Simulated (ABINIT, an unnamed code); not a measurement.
# K3AlH6 (I4/mmm): bands and cutoff in G0W0 with ABINIT

What does each rung of G0W0 on K3AlH6 (I4/mmm) cost, and what does it buy?

Main program and level: ABINIT 10.8.3; LDA and many-body steps on it, plane waves.

This is a report of a sequence of runs, with most program output left out.

### 1. Starting point

Symmetry: I4/mmm, No. 139, tetragonal system. Conventional cell: a = 5.853 Å, b = 5.853 Å, c = 9.243 Å, α = 90.00°, β = 90.00°, γ = 90.00°. Nearest to K lie 8 H at 2.60 to 2.95 Å. K has 2 H at 2.69 Å nearest. Nearest to Al lie 6 H at 1.73 to 1.93 Å. Nearest to H lie 1 Al at 1.73 Å and 5 H at 2.39 to 2.60 Å and 2 K at 2.60 Å. Nearest to H lie 1 Al at 1.93 Å and 4 H at 2.60 Å and 5 K at 2.69 to 2.95 Å. Farther neighbours are not listed.

The cell and positions are those that the Materials Project relaxed with its own functionals (PBE, PBE+U or r2SCAN), kept fixed.

### 2. Empty states on the mesh, 2×2×2 mesh, 301 bands

This step: ABINIT 10.8.3; DFT, LDA, plane waves, norm-conserving pseudopotentials.

The sums over transitions need many empty states on a uniform mesh; this step solves for them.

File run.abi:

```
acell 3*1.0 Angstrom
rprim 
  -2.926296000000 2.926296000000 4.621290000000
  2.926296000000 -2.926296000000 4.621290000000
  2.926296000000 2.926296000000 -4.621290000000
ntypat 3
znucl 19 13 1
natom 10
typat 1 1 1 2 3 3 3 3 3 3
xred 
  0.250000000000 0.750000000000 0.500000000000
  0.750000000000 0.250000000000 0.500000000000
  0.500000000000 0.500000000000 0.000000000000
  0.000000000000 0.000000000000 0.000000000000
  0.000000000000 0.704168000000 0.704168000000
  0.704168000000 0.000000000000 0.704168000000
  0.295832000000 0.000000000000 0.295832000000
  0.000000000000 0.295832000000 0.295832000000
  0.209262000000 0.209262000000 0.000000000000
  0.790738000000 0.790738000000 0.000000000000
pp_dirpath "pseudos"
pseudos "K.upf, Al.upf, H.upf"
ecut 32
ngkpt 2 2 2
nshiftk 1
shiftk 0 0 0
kptopt 1
chksymbreak 0
iscf -2
irdden 1
istwfk *1
nband 301
nbdbuf 26
tolwfr 1e-09
nstep 60
prtvol 0
indata_prefix "in"
outdata_prefix "out"
tmpdata_prefix "tmp"
```

The run is started by

```sh
> OMP_NUM_THREADS=1 mpirun -n 4 abinit run.abi > log
```

It took 3 min on 4 MPI ranks of Intel Xeon Platinum 8488C (Sapphire Rapids), shared host; peak memory 0.6 GiB; 12 min of CPU time.

Numbers from this step:

- gap: 1.333 eV
- k of the valence top: 0.5, 0.5, 0
- k of the conduction bottom: 0, 0, 0
- least direct gap: 1.675 eV
- k points computed: 4
- lowest point of the top converged band, above the valence top: 70.5662 eV

On this mesh the gap is 1.333 eV.

The density comes from a self-consistent run that is not shown.

### 3. Screening, 2×2×2 mesh, 50 bands, screening to 62.6 eV

The RPA dielectric matrix is built and inverted for each q.

This step: RPA screening on LDA, plane waves, norm-conserving pseudopotentials.

run.abi: that of step 2 with these lines changed.

```diff
@@ -28,10 +28,11 @@
 chksymbreak 0
-iscf -2
-irdden 1
 istwfk *1
-nband 301
-nbdbuf 26
-tolwfr 1e-09
-nstep 60
-prtvol 0
+occopt 1
+irdwfk 1
+optdriver 3
+nband 50
+ecuteps 2.3
+inclvkb 2
+awtr 1
+symchi 1
 indata_prefix "in"
```

Elapsed: 12 s, on 4 MPI ranks; peak memory 1.2 GiB.

Numbers from this step:

```
ε∞ with local fields, on this mesh, along the program's q direction : 3.234
the same without local fields                                       : 3.746
plasma frequency                                                    : 17.71 eV
plane waves in the screening matrix                                 : 169
```

Local fields lower ε∞ by 14 %. On a Γ-centred mesh this coarse the value itself is usually too large, while a short band sum pulls it down.

### 4. 50 bands, 62.6 eV

The self-energy is evaluated for the states that the input lists, and the levels follow from it, in one-shot runs by the linearised quasiparticle equation.

This step: G0W0 on LDA, plane waves, norm-conserving pseudopotentials.

run.abi: that of step 3 with these lines changed.

```diff
@@ -31,8 +31,17 @@
 irdwfk 1
-optdriver 3
+optdriver 4
 nband 50
+gwcalctyp 0
+ecutsigx 32
+symsigma 1
+nkptgw 2
+kptgw 
+  0.5000000000 0.5000000000 0.0000000000
+  0.0000000000 0.0000000000 0.0000000000
+bdgw 
+  17 20
+  17 20
 ecuteps 2.3
-inclvkb 2
-awtr 1
-symchi 1
+irdscr 1
+ppmodel 1
 indata_prefix "in"
```

Elapsed: 16 s, on 4 MPI ranks; peak memory 4.3 GiB.

Numbers from this step:

| Item | Value |
| --- | --- |
| G0W0 gap on the points computed | 3.211 eV |
| starting gap on the mesh | 1.333 eV |
| k of the valence top | 0.5, 0.5, 0 |
| k of the conduction bottom | 0, 0, 0 |
| Z at the valence top | 0.803 |
| Z at the conduction bottom | 0.843 |
| least direct G0W0 gap on the computed points | 3.649 eV |

The gap on the mesh goes from 1.33 eV to 3.21 eV, a correction of +1.88 eV.

### 5. Screening, 2×2×2 mesh, 122 bands, screening to 114.3 eV

This step: RPA screening on LDA, plane waves, norm-conserving pseudopotentials.

run.abi: that of step 4 with these lines changed.

```diff
@@ -31,17 +31,8 @@
 irdwfk 1
-optdriver 4
-nband 50
-gwcalctyp 0
-ecutsigx 32
-symsigma 1
-nkptgw 2
-kptgw 
-  0.5000000000 0.5000000000 0.0000000000
-  0.0000000000 0.0000000000 0.0000000000
-bdgw 
-  17 20
-  17 20
-ecuteps 2.3
-irdscr 1
-ppmodel 1
+optdriver 3
+nband 122
+ecuteps 4.2
+inclvkb 2
+awtr 1
+symchi 1
 indata_prefix "in"
```

Run time: 1.7 min. Hardware: 4 MPI ranks; peak memory 4.9 GiB; 6.9 min of CPU time.

Numbers from this step:

```yaml
eps_infinity_with_local_fields_on_this_mesh_along_the_program_s_q_direction: 3.253
the_same_without_local_fields: 3.777
plasma_frequency: 17.71 eV
plane_waves_in_the_screening_matrix: 445
```

### 6. 122 bands, 114.3 eV

This step: G0W0 on LDA, plane waves, norm-conserving pseudopotentials.

run.abi: that of step 5 with these lines changed.

```diff
@@ -31,8 +31,17 @@
 irdwfk 1
-optdriver 3
+optdriver 4
 nband 122
+gwcalctyp 0
+ecutsigx 32
+symsigma 1
+nkptgw 2
+kptgw 
+  0.5000000000 0.5000000000 0.0000000000
+  0.0000000000 0.0000000000 0.0000000000
+bdgw 
+  17 20
+  17 20
 ecuteps 4.2
-inclvkb 2
-awtr 1
-symchi 1
+irdscr 1
+ppmodel 1
 indata_prefix "in"
```

Elapsed: 33 s, on 4 MPI ranks; peak memory 4.6 GiB; 2.2 min of CPU time.

This step gave:

* G0W0 gap on the points computed: 3.210 eV
* starting gap on the mesh: 1.333 eV
* k of the valence top: 0.5, 0.5, 0
* k of the conduction bottom: 0, 0, 0
* Z at the valence top: 0.789
* Z at the conduction bottom: 0.831
* least direct G0W0 gap on the computed points: 3.713 eV

Against G0W0 in ABINIT (2×2×2 mesh, 50 bands, screening to 62.6 eV, Godby-Needs plasmon pole), the gap moves by −0.001 eV.

### 7. Screening, 2×2×2 mesh, 275 bands, screening to 176.9 eV

This step: RPA screening on LDA, plane waves, norm-conserving pseudopotentials.

run.abi: that of step 6 with these lines changed.

```diff
@@ -31,17 +31,8 @@
 irdwfk 1
-optdriver 4
-nband 122
-gwcalctyp 0
-ecutsigx 32
-symsigma 1
-nkptgw 2
-kptgw 
-  0.5000000000 0.5000000000 0.0000000000
-  0.0000000000 0.0000000000 0.0000000000
-bdgw 
-  17 20
-  17 20
-ecuteps 4.2
-irdscr 1
-ppmodel 1
+optdriver 3
+nband 275
+ecuteps 6.5
+inclvkb 2
+awtr 1
+symchi 1
 indata_prefix "in"
```

It took 5.1 min on 4 MPI ranks; peak memory 8.3 GiB; 20 min of CPU time.

Numbers from this step:

```yaml
eps_infinity_with_local_fields_on_this_mesh_along_the_program_s_q_direction: 3.262
the_same_without_local_fields: 3.780
plasma_frequency: 17.71 eV
plane_waves_in_the_screening_matrix: 823
```

### 8. 275 bands, 176.9 eV

This step: G0W0 on LDA, plane waves, norm-conserving pseudopotentials.

run.abi: that of step 7 with these lines changed.

```diff
@@ -31,8 +31,17 @@
 irdwfk 1
-optdriver 3
+optdriver 4
 nband 275
+gwcalctyp 0
+ecutsigx 32
+symsigma 1
+nkptgw 2
+kptgw 
+  0.5000000000 0.5000000000 0.0000000000
+  0.0000000000 0.0000000000 0.0000000000
+bdgw 
+  17 20
+  17 20
 ecuteps 6.5
-inclvkb 2
-awtr 1
-symchi 1
+irdscr 1
+ppmodel 1
 indata_prefix "in"
```

Elapsed: 1.7 min, on 4 MPI ranks; peak memory 7.9 GiB.

This step gave:

```
G0W0 gap on the points computed              : 3.344 eV
starting gap on the mesh                     : 1.333 eV
k of the valence top                         : 0.5, 0.5, 0
k of the conduction bottom                   : 0, 0, 0
least direct G0W0 gap on the computed points : 3.860 eV
```

Against G0W0 in ABINIT (2×2×2 mesh, 122 bands, screening to 114.3 eV, Godby-Needs plasmon pole), the gap moves by +0.134 eV.

### 9. Side by side

Times are wall times on 4 MPI ranks of Intel Xeon Platinum 8488C (Sapphire Rapids), shared host, good to a factor of about two. A run's time includes the screening step that it read.

```
                run   mesh  bands  screening cutoff (eV)  DFT gap (eV)  gap on the mesh (eV)  direct (eV)  ε∞ used     time
  50 bands, 62.6 eV  2×2×2     50                   62.6         1.333                 3.211        3.649     3.23     28 s
122 bands, 114.3 eV  2×2×2    122                  114.3         1.333                 3.210        3.713     3.25  2.3 min
275 bands, 176.9 eV  2×2×2    275                  176.9         1.333                 3.344        3.860     3.26  6.8 min
```

### 10. What came out

* 50 bands, 62.6 eV: 3.211 eV
* 122 bands, 114.3 eV: 3.210 eV
* 275 bands, 176.9 eV: 3.344 eV
* known limits: not at the basis limit; coarse k mesh

In words: From the first rung to the last the gap moves by +0.13 eV for 14 times the time. The gap turns back along the series, so no limit is drawn from it. In the G0W0 runs levels were corrected at 2 k points alone, so a gap called «on the mesh» is the least over those, and an edge elsewhere would be missed. The 2×2×2 mesh is coarse for this cell, which bears on the long-range parts of exchange and screening.

[Paths, hosts, dates, memory and timing lines, banners, echoed tables and standing remarks are left out of the program output.]

[Logs are printed without paths, hosts, clocks, repeated set-up lines and the standing remarks that a program may print on its own settings, such as how far it seeks lower states.]

[Runs of the session that timed out or met a known fault of the program may be left out.]

[Hosts, paths, dates, database ids (printed as entryN), source tags and the programs' standing remarks are cut or masked in the printed files.]

[G0W0 gaps are taken among the corrected bands and points alone; a level outside them can change the order at an edge.]

[Where the unnamed code stands beside ABINIT at settings called matched, ABINIT's density can come from a denser mesh and the files from another edition; pairs whose starting gaps differed by over 0.03 eV were left out, so agreement reads better than it is.]
